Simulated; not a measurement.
# Bands by layer and vacuum level of the (100) face of hcp Tl (8-atom slab), part 2 of 2

How far below the vacuum do the levels of the (100) face of hcp Tl (8-atom slab) lie, and where along the normal do they sit? Spin–orbit coupling is left out of the bands unless a step names it.

DFT, PBE, plane-wave PAW, default files, scalar-relativistic.

So far, work function, upper face (eV): step 3 (relaxation) 3.50.

**4. Bands by layer**

The main run: bands along the zone's path, each state's share in the top and middle regions, the DOS and the planar potential.

Input file input.yaml:

```yaml
crystal:
  lattice:
    - [3.456, 0.0, 0.0]
    - [0.0, 5.525, 0.0]
    - [0.0, 0.0, 25.9766126516]
  atoms:
    - { symbol: Tl, position: [0.75, 0.25, 0.7008708234] }
    - { symbol: Tl, position: [0.25, 0.75, 0.6605841274] }
    - { symbol: Tl, position: [0.25, 0.25, 0.5816513347] }
    - { symbol: Tl, position: [0.75, 0.75, 0.538406134] }
    - { symbol: Tl, position: [0.75, 0.25, 0.461593866] }
    - { symbol: Tl, position: [0.25, 0.75, 0.423187732] }
    - { symbol: Tl, position: [0.25, 0.25, 0.3412950582] }
    - { symbol: Tl, position: [0.75, 0.75, 0.3033032082] }
kpoints:
  mp_grid: { grid: [12, 8, 1] }
scf:
  occupations: { method: fermi_dirac, width: 0.05 }
  n_extra_bands: 15
hamiltonian:
  xc: pbe
  pseudopotentials: { kind: paw }
output:
  forces: true
  write_potential: true
  volumetric_format: []
  efg: { contact_densities: true }
  dos:
    projected: true
    de: 0.05
    e_range: [-30, 12]
    method: { smearing: { sigma: 0.15, scheme: gaussian } }
  eigenstates:
    kpoints:
      - [0.5, 0.0, 0.0]
      - [0.46428571, 0.0, 0.0]
      - [0.42857143, 0.0, 0.0]
      - [0.39285714, 0.0, 0.0]
      - [0.35714286, 0.0, 0.0]
      - [0.32142857, 0.0, 0.0]
      # [... 40 more points ...]
      - [0.5, 0.1, 0.0]
      - [0.5, 0.05, 0.0]
    e_range: [-8.0, 4.0]
    unfold:
      supercell_matrix: [[1, 0, 0], [0, 1, 0], [0, 0, 1]]
      layers:
        axis: 3
        edges: [0.149319, 0.382242, 0.422333, 0.581841, 0.621117, 0.854855]
```

Command:

```
$ dft run input.yaml --threads 2 --pin off --max-ram 6144MiB --backend cpu --events-out ev --progress --plain --runs-dir out
```

Numbers of over 12 decimals in the logs are rounded to 6 here.

Output:

```text
[...]
Crystal: 8 atoms, lattice volume = 496.008 Å³
Basis set: ecut = 420 eV, 9691 PW (Γ), exchange–correlation on 48×80×360 points (8 copies of the dense FFT grid, shifted against one another)
Bands: 67, of which v1, the nominal top of the filled ones, is band 52 counted from 1 (51 counted from 0)
Symmetry: 4 space group operations
[...]
k-points: 35 of 96
[...]
SCF iter   1: F=—  HF=-91552.564111 eV  |F-HF|=—  |Δ(HF+E_count)|=         —  Δρ=7.70e-4  dr2=9.25e-3  ethr=1.77e-3  ⟨swp⟩=6.2  Hψ=9488  notcnv=0  defer=74
[...]
SCF iter   7: F=-91552.562211 eV  HF=-91552.562211 eV  |F-HF|=6.11e-10  |Δ(HF+E_count)|=   3.82e-8  Δρ=1.11e-6  dr2=7.91e-9  ethr=9.62e-11  ⟨swp⟩=16.6  Hψ=18181  notcnv=0
SCF 1 converged in 7 iterations: F = -91552.562211 eV  dr2 = 7.91e-9
[...]
SCF converged after 7 iterations
Free energy (F): -91552.562211 eV
[...]
Internal energy: -91552.527365 eV  (E = F + TS)
E sigma→0 (E₀):  -91552.544788 eV
Entropy (-TS):   -0.034846 eV (-4.356 meV/atom)
Fermi energy:    2.967271 eV
[...]
--- Forces (eV/Å), atoms counted from 1 ---
  atom   1  Tl     0.00000000     0.00000000    -0.00323481
  atom   2  Tl     0.00000000     0.00000000     0.06552958
  atom   3  Tl     0.00000000     0.00000000     0.00009233
  atom   4  Tl     0.00000000     0.00000000     0.17804571
  atom   5  Tl     0.00000000     0.00000000    -0.03085701
  atom   6  Tl     0.00000000     0.00000000    -0.16081372
  atom   7  Tl     0.00000000     0.00000000    -0.06351503
  atom   8  Tl     0.00000000     0.00000000     0.01475477
  max |Σ_I F_I| component: 1.83e-6 eV/Å
[...]
atom   1  Tl V_zz =   +17.500080   η = 0.6280   by run symmetry: allowed
            electrostatic potential = -17125.380579 V   contact ρ = 15283812.200973 e/Å³
  atom   2  Tl V_zz =   +15.513414   η = 0.2255   by run symmetry: allowed
            electrostatic potential = -17125.467055 V   contact ρ = 15283749.587983 e/Å³
  atom   3  Tl V_zz =    -3.337679   η = 0.1708   by run symmetry: allowed
            electrostatic potential = -17125.518534 V   contact ρ = 15283723.778467 e/Å³
  atom   4  Tl V_zz =    -0.402250   η = 0.5861   by run symmetry: allowed
            electrostatic potential = -17125.562074 V   contact ρ = 15283742.121307 e/Å³
  atom   5  Tl V_zz =    +1.795188   η = 0.8642   by run symmetry: allowed
            electrostatic potential = -17125.560870 V   contact ρ = 15283744.183849 e/Å³
  atom   6  Tl V_zz =    -3.314756   η = 0.1193   by run symmetry: allowed
            electrostatic potential = -17125.511784 V   contact ρ = 15283722.154995 e/Å³
  atom   7  Tl V_zz =   +15.573514   η = 0.1172   by run symmetry: allowed
            electrostatic potential = -17125.478739 V   contact ρ = 15283750.748736 e/Å³
  atom   8  Tl V_zz =   +18.783716   η = 0.4997   by run symmetry: allowed
            electrostatic potential = -17125.389677 V   contact ρ = 15283809.494057 e/Å³
--- Band table (eV; the first three rows and the last of 35) ---
  k-point 0: bands = [... 48 lower, 0.5271, 1.2421, 2.2379, 2.2382, 2.5310, 3.5004, 3.8998, 4.5287, ... 11 higher]
  k-point 1: bands = [... 48 lower, 1.2823, 1.6154, 1.8513, 1.9388, 3.2347, 3.9623, 4.1662, 4.3767, ... 11 higher]
  k-point 2: bands = [... 48 lower, 1.0402, 1.8791, 2.7904, 2.9500, 3.0558, 4.1134, 4.7985, 5.3579, ... 11 higher]
  k-point 34: bands = [... 48 lower, 1.0988, 1.1127, 1.1285, 1.1555, 1.9304, 1.9409, 1.9674, 2.0292, ... 11 higher]
```

It took 2.9 min on 2 threads of Arm Neoverse V1, shared host; peak memory 1.7 GiB.

Numbers from this step:

```yaml
free_energy: -91552.5622 eV
energy_at_zero_smearing: -91552.5448 eV
smearing_term_ts: 0.03485 eV
fermi_energy: 2.967 eV
share_of_occupied_states_in_no_projected_shell: 0.0016 of the occupied states in the window
dos_at_the_fermi_level: 4.202 states/eV/cell
work_function_upper_face: 3.493 eV
work_function_lower_face: 3.493 eV
```

A(k,E), total over k along the path and E. Zero: Fermi level.

Ten even steps from '0' (0.1 eV⁻¹) to '9' (7.7 eV⁻¹), each cell a mean:
```
444423322221222335520021233444
854321221223221001420132222468
245433200002212222443215433631
245243221111112111343021122242
664434221242220000042310000026
542341122211210000125300000145
223333100112212333233310012542
433323433202111000013221134334
343322123332110000234435543343
000011111231012223100464543310
000001111111112110000046533100
000000011100000000000001110000
000000000000000000000000000000
011100000000000000000000000000
334543211000000000000000013433
222234444431000000013355653222
232000123322110001232359743322
211100000021112332113342343222
321010000002121101233410013444
211101110012322233233200000011
011110001100122212332000000000
001101000000122333320000000000
```
Columns: k along the path (Å⁻¹) from 0 to 2.96 (not evenly spaced); rows upwards: E (eV) from -7.7 to 3.39.

A(k,E), top over k along the path and E. Zero: Fermi level.

Values in eV⁻¹, 12 rows by 16 columns, each cell a mean:
```
1.45 0.92 0.58 0.66 0.46 0.58 0.60 0.45 0.33 0.82 0.51 0.37 0.55 0.66 0.88 1.58
0.64 1.00 0.80 0.50 0.30 0.27 0.52 0.50 0.58 0.70 0.95 0.50 0.74 0.72 0.92 0.63
1.14 0.96 0.73 0.58 0.53 0.69 0.50 0.26 0.11 0.18 0.86 0.61 0.13 0.13 0.17 0.74
0.70 0.71 0.81 0.49 0.34 0.37 0.53 0.53 0.63 0.62 0.69 0.65 0.11 0.22 0.77 0.91
0.70 0.65 0.55 0.57 0.71 0.57 0.42 0.26 0.13 0.26 0.49 0.86 0.85 0.89 0.83 0.75
0.08 0.09 0.15 0.36 0.39 0.43 0.28 0.36 0.42 0.26 0.06 0.46 1.04 0.86 0.45 0.09
0.05 0.05 0.05 0.10 0.15 0.07 0.07 0.06 0.04 0.03 0.03 0.06 0.15 0.17 0.07 0.05
0.31 0.49 0.34 0.15 0.10 0.06 0.03 0.02 0.02 0.02 0.04 0.07 0.10 0.13 0.26 0.30
0.51 0.48 0.63 0.79 0.79 0.55 0.21 0.06 0.04 0.07 0.29 0.64 1.29 1.15 0.68 0.48
0.74 0.28 0.12 0.10 0.14 0.39 0.41 0.33 0.36 0.38 0.56 0.90 0.63 0.71 0.86 0.87
0.42 0.33 0.20 0.21 0.17 0.22 0.55 0.51 0.55 0.67 0.78 0.41 0.06 0.08 0.24 0.38
0.08 0.35 0.30 0.17 0.10 0.10 0.29 0.64 0.70 0.72 0.39 0.05 0.02 0.02 0.03 0.03
```
Columns: k along the path (Å⁻¹) from 0 to 2.96 (not evenly spaced); rows upwards: E (eV) from -7.7 to 3.39.

A(k,E), middle over k along the path and E. Zero: Fermi level.

Ten even steps from '0' (0.03 eV⁻¹) to '9' (2.85 eV⁻¹), each cell a mean:
```
223311110000101335410021122423
434210110012111001420121112344
134322100002111112342103323631
244232111011011101223011122242
754324211121110000022310000027
542341122210200000123200000144
123222100011201111132210012521
323222332102100000013121134123
343421122322100000234425432243
000121100131011122101564432410
000002211111111100000046443100
000000122200000000000000110000
000000000000000000000000000000
111100000000000000000000000000
444543211000000000000000024555
222223333331000000013453553222
122000122212110001332249621111
111100000021113343112242453111
411010000002121100121320014554
211001111113311122113300000112
020000001100211111233000000000
001001000000131112430000000000
```
Columns: k along the path (Å⁻¹) from 0 to 2.96 (not evenly spaced); rows upwards: E (eV) from -7.7 to 3.39.

Peaks of A(k,E) at the labelled points: for each region the eleven nearest the zero at most, each over 6 % of that point's highest, and the highest may be left out; weight and spread sum the levels within three half widths or 0.3 eV, so near peaks share levels. Peaks of the spectral function, the first 40 of 94 rows:

```csv
point,weight on,E (eV),A (1/eV),weight near the peak,rms spread of levels (eV)
X,total,-5.28,3.128,2,0.12
X,total,-5.08,3.095,2,0.12
X,total,-4.36,2.746,2,0.217
X,total,-3.9,4.255,2,0.042
X,total,-0.68,4.981,4,0.19
X,total,-0.32,4.965,4,0.19
X,total,0.34,3.328,3,0.198
X,total,0.8,5.586,5,0.224
X,total,1.22,6.399,5,0.214
X,total,2.7,8.84,6,0.136
X,top,-5.28,1.314,0.883,0.119
X,top,-5.08,1.272,0.883,0.119
X,top,-4.38,0.634,0.304,0.185
X,top,-3.88,0.769,0.341,0.034
X,top,-0.68,1.048,0.947,0.189
X,top,-0.32,1.326,0.947,0.189
X,top,0.32,1.133,0.709,0.173
X,top,0.72,1.404,1.104,0.224
X,top,1.22,1.154,0.903,0.226
X,top,2.7,3.252,2.019,0.111
X,middle,-6.18,2.478,1.306,0.103
X,middle,-5.06,0.405,0.178,0.117
X,middle,-4.36,1.002,1.045,0.204
X,middle,-3.92,2.209,1.06,0.04
X,middle,-0.7,2.109,1.342,0.179
X,middle,-0.34,1.212,1.342,0.179
X,middle,0.34,0.765,0.644,0.2
X,middle,0.92,2.358,2.432,0.208
X,middle,1.22,3.099,2.293,0.188
X,middle,2.78,1.688,1.322,0.155
Γ,total,-4.38,3.739,3,0.2
Γ,total,-2.44,2.32,1,0
Γ,total,-1.72,2.384,1,0
Γ,total,-0.72,4.835,3,0.138
Γ,total,-0.48,3.232,3,0.138
Γ,total,0.54,2.587,2,0.2
Γ,total,0.92,2.607,2,0.2
Γ,total,1.56,2.401,1,0
Γ,total,2.54,2.367,1,0
Γ,total,3.2,2.523,2,0.209
```

The DOS has structure finer than the step of the table below, so its rows give means over 1 eV, whole bins alone (the curve runs from -13.8 to 3.67 eV). Peaks (eV: height): total -11.6: 112; Tl 5d -11.6: 111; Tl 6p -1.0: 5.63, 0.4: 4.04, 1.6: 4.30, 2.9: 5.08; Tl 6s -7.3: 1.63, -5.9: 2.64, -4.3: 4.96, 0.2: 0.961.

DOS against E, zero at the Fermi level; means over each step; values in states/eV/cell:

```csv
E (eV),total,Tl 5d,Tl 6p,Tl 6s
-13,0,0,0,0
-12,38.2,37.8,0.214,0.159
-11,41.8,41.6,0.186,0.0563
-10,0.112,5.1e-4,0.0185,0.0925
-9,1.07,0.0119,0.356,0.697
-8,1.77,0.0352,0.700,1.03
-7,2.50,0.0611,0.957,1.47
-6,3.18,0.0820,0.996,2.09
-5,4.35,0.0903,0.829,3.42
-4,3.02,0.0384,0.347,2.63
-3,0.0137,0,0.00968,0.00388
-2,1.38,0.00942,1.26,0.0909
-1,4.62,0.0508,4.00,0.520
0,4.37,0.0405,3.47,0.776
1,4.38,0.0417,3.61,0.640
2,4.83,0.0385,3.98,0.645
3,5.44,0.0330,4.36,0.501
```

This run's widths, added to any smearing of the DOS itself: Gaussian 0.1 eV, Lorentzian 0.05 eV plus 0.05 an eV of depth. Intensity against binding energy, zero at the Fermi level; values in % of the maximum within 13 eV:

```csv
binding energy (eV),21.2 eV,40.8 eV,150 eV,1486.7 eV,5414.7 eV
-1,0.790,0.0889,0.100,0.0968,0.105
0,35.3,0.205,0.555,0.403,0.674
1,97.4,0.408,1.26,0.866,1.50
2,21.8,0.204,0.389,0.310,0.454
3,2.43,0.196,0.261,0.239,0.285
4,22.7,0.325,1.19,0.899,1.55
5,37.5,0.513,1.83,1.28,2.13
6,32.1,0.615,1.49,1.15,1.74
7,23.8,0.782,1.36,1.14,1.54
8,19.5,1.19,1.66,1.50,1.82
9,10.0,2.19,2.48,2.44,2.63
10,1.98,6.06,6.28,6.49,6.55
11,-,48.4,50.8,54.1,54.5
12,-,51.2,49.9,48.3,48.1
13,-,6.33,6.27,6.17,6.17
```

Maxima picked by a test of local sharpness, so broad peaks and shoulders can be missing; peaks within 0.45 eV of a curve's cut are left out. Valence peaks, by row:

```csv
photon energy (eV),binding energy (eV),height (% of the maximum within 13 eV),main shell,its share (%)
21.2,7.25,24.41,Tl 6p,64.49
21.2,6.45,31.33,Tl 6p,59.93
21.2,5.9,32.85,Tl 6p,56.16
21.2,4.75,38.59,Tl 6s,64.03
21.2,4.55,38.56,Tl 6s,65.97
21.2,1.6,44.67,Tl 6p,96.16
21.2,0.95,100,Tl 6p,95.69
40.8,11.5,100,Tl 5d,99.99
150,11.5,100,Tl 5d,99.89
1487,11.5,100,Tl 5d,99.93
5415,11.5,100,Tl 5d,99.85
```

From the Fermi level. Table of planar mean, electrostatic potential by z:

z (Å), planar mean, electrostatic potential (eV) and a bar from the least value:
```
      0.0       3.49 ##############################
      0.5       3.49 ##############################
      1.0       3.49 ##############################
      1.5       3.49 ##############################
      2.0       3.49 ##############################
      2.5       3.49 ##############################
      3.0       3.49 ##############################
      3.5       3.49 ##############################
      4.0       3.49 ##############################
      4.5       3.49 ##############################
      5.0       3.47 ##############################
      5.5       3.42 ##############################
      6.0       3.25 #############################
      6.5       2.69 ############################
      7.0       0.40 #######################
      7.5      -4.60 ###########
      8.0      -7.79 ####
      8.5      -9.31 
      9.0      -6.29 #######
      9.5      -2.49 ################
     10.0       0.06 ######################
     10.5      -3.73 #############
     11.0      -6.94 ######
     11.5      -9.36 
     12.0      -6.85 ######
     12.5      -3.70 #############
     13.0      -0.45 #####################
     13.5      -3.73 #############
     14.0      -6.34 #######
     14.5      -8.21 ###
     15.0      -6.69 ######
     15.5      -4.40 ############
     16.0      -0.52 #####################
     16.5      -2.33 ################
     17.0      -5.99 ########
     17.5      -8.59 ##
     18.0      -7.82 ####
     18.5      -5.10 ##########
     19.0      -0.37 #####################
     19.5       2.49 ############################
     20.0       3.20 #############################
     20.5       3.40 ##############################
     21.0       3.46 ##############################
     21.5       3.48 ##############################
     22.0       3.49 ##############################
     22.5       3.49 ##############################
     23.0       3.49 ##############################
     23.5       3.49 ##############################
     24.0       3.49 ##############################
     24.5       3.49 ##############################
     25.0       3.49 ##############################
     25.5       3.49 ##############################
```

Recipe: projected DOS times atomic cross section and asymmetry factor (unpolarised light, 54.7° from the beam), occupied states only, Fermi edge at 20 K, a Lorentzian width of 0.05 eV growing by 0.05 eV per eV of binding energy, and a resolution of 0.1 eV. Each atom is damped by exp[−depth/(λ cos θ)], θ = 60° from the normal, λ from the universal curve. Curves are cut 10 eV under the photon energy, above any shell that the free atom's threshold puts out of reach, or at the lower edge of the window: 10.3 eV at 21.2 eV, 13.8 eV at 40.8 eV, 13.8 eV at 150 eV, 13.8 eV at 1486.7 eV and 13.8 eV at 5414.7 eV. Matrix elements of the solid and inelastic losses aren't modelled, nor non-dipole terms, which matter above 3 keV.

How the area divides among the shells (%):

```csv
shell,21.2 eV,40.8 eV,150 eV,1486.7 eV,5414.7 eV
Tl 6s,28.2,0.1,3.2,2.0,4.0
Tl 6p,71.8,0.3,1.3,0.8,1.6
Tl 5d,0.0,99.6,95.5,97.2,94.4
```

Regions along c: top from 16.1 to 22.2 Å, middle from 11.0 to 15.1 Å.

States with weight above 0.08 nearest the zero at X of the zone, within the window kept, -8.0 to 3.4 eV (levels that the program groups as degenerate share a row):

```csv
E (eV),"weight, total","weight, top","weight, middle"
-0.71,1.00,0.19,0.52
-0.67,1.00,0.20,0.41
-0.35,1.00,0.25,0.18
-0.28,1.00,0.30,0.23
0.32,1.00,0.39,0.18
0.66,1.00,0.32,0.14
0.78,1.00,0.26,0.32
0.92,1.00,0.14,0.60
1.21,1.00,0.01,0.89
1.22,1.00,0.33,0.27
```

States with weight above 0.08 nearest the zero at Γ of the zone, within the window kept, -8.0 to 3.4 eV (levels that the program groups as degenerate share a row):

```csv
E (eV),"weight, total","weight, top","weight, middle"
-2.44,1.00,0.12,0.54
-1.73,1.00,0.36,0.15
-0.73,1.00,0.13,0.41
-0.73,1.00,0.32,0.28
-0.44,1.00,0.42,0.26
0.53,1.00,0.20,0.46
0.93,1.00,0.35,0.17
1.56,1.00,0.26,0.22
2.55,1.00,0.34,0.14
3.19,1.00,0.20,0.06
```

States with weight above 0.08 nearest the zero at Y of the zone, within the window kept, -8.0 to 3.4 eV (levels that the program groups as degenerate share a row):

```csv
E (eV),"weight, total","weight, top","weight, middle"
-5.59,1.00,0.22,0.43
-5.53,1.00,0.17,0.46
-1.66,1.00,0.28,0.33
-1.65,1.00,0.20,0.32
0.00,1.00,0.38,0.18
0.01,1.00,0.34,0.17
1.94,1.00,0.35,0.24
1.95,1.00,0.29,0.24
3.31,1.00,0.09,0.45
3.33,1.00,0.25,0.44
```

States with weight above 0.08 nearest the zero at S of the zone, within the window kept, -8.0 to 3.4 eV (levels that the program groups as degenerate share a row):

```csv
E (eV),"weight, total","weight, top","weight, middle"
-1.87,1.00,0.48,0.28
-1.85,1.00,0.04,0.26
-1.84,1.00,0.06,0.41
-1.81,1.00,0.41,0.45
-1.04,1.00,0.41,0.33
-1.03,1.00,0.10,0.34
-1.00,1.00,0.44,0.37
-0.94,1.00,0.09,0.40
2.14,1.00,0.44,0.29
2.20,1.00,0.10,0.28
```

The largest force component on a free atom is 0.066 eV/Å, so the geometry isn't quite at rest for these settings. At the Fermi level the DOS is 4.20 states/eV a cell, and on the broadened curves Tl 6p holds 77 % of the total there.

**5. Summary of results**

| Property | Result |
| --- | --- |
| work function | 3.49 eV |
| states held at the top | 2.64 eV at X (48 % on each face); 2.71 eV at X (47 % on each face) |

**Reading.** The Fermi level of the (100) face of hcp Tl (8-atom slab) lies 3.49 eV below the vacuum. 2 levels of weight over 0.3 between −3.0 and 3.0 eV at the labelled points keep to the outer layers (over 36 % in the top region, under 6 % in the middle), as surface states do (in so thin a slab a quantum-well level with a node in the middle can look the same); of these the nearest to the zero is at 2.64 eV (X), an empty state that only inverse or two-photon photoemission would see. At 21.2 eV the valence spectrum has its highest listed peaks within 9.85 eV at 0.9 eV (Tl 6p), 1.6 eV (Tl 6p), 4.5 eV (Tl 6s), 4.8 eV (Tl 6s) and 5.9 eV (Tl 6p). At 1486.7 eV the valence spectrum has its highest listed peak within 13 eV at 11.5 eV (Tl 5d). The shell named is the one with most of the intensity, cross sections included, not always the one with most states there. Semilocal functionals put filled localised shells such as Tl 5d too near the top of the filled states. Small or evenly spaced maxima in the DOS and spectra can be ripples of the k-mesh or the slab's few quantum-well levels. Spin–orbit coupling is left out, which matters for the heavy atoms here. The slab's own atoms span 10.3 Å, so bulk bands appear as a few quantum-well levels, and states of the two faces can mix.

[Logs are printed without paths, hosts, clocks, repeated set-up lines and the standing remarks that a program may print on its own settings, such as how far it seeks lower states.]

[Hosts, paths, dates, database ids (printed as entryN), source tags and the programs' standing remarks are cut or masked in the printed files.]

[Maps of the electrostatic potential energy from the program leave out the sawtooth potential of an applied field or a dipole correction, so their vacuum need not be flat; work functions include it.]
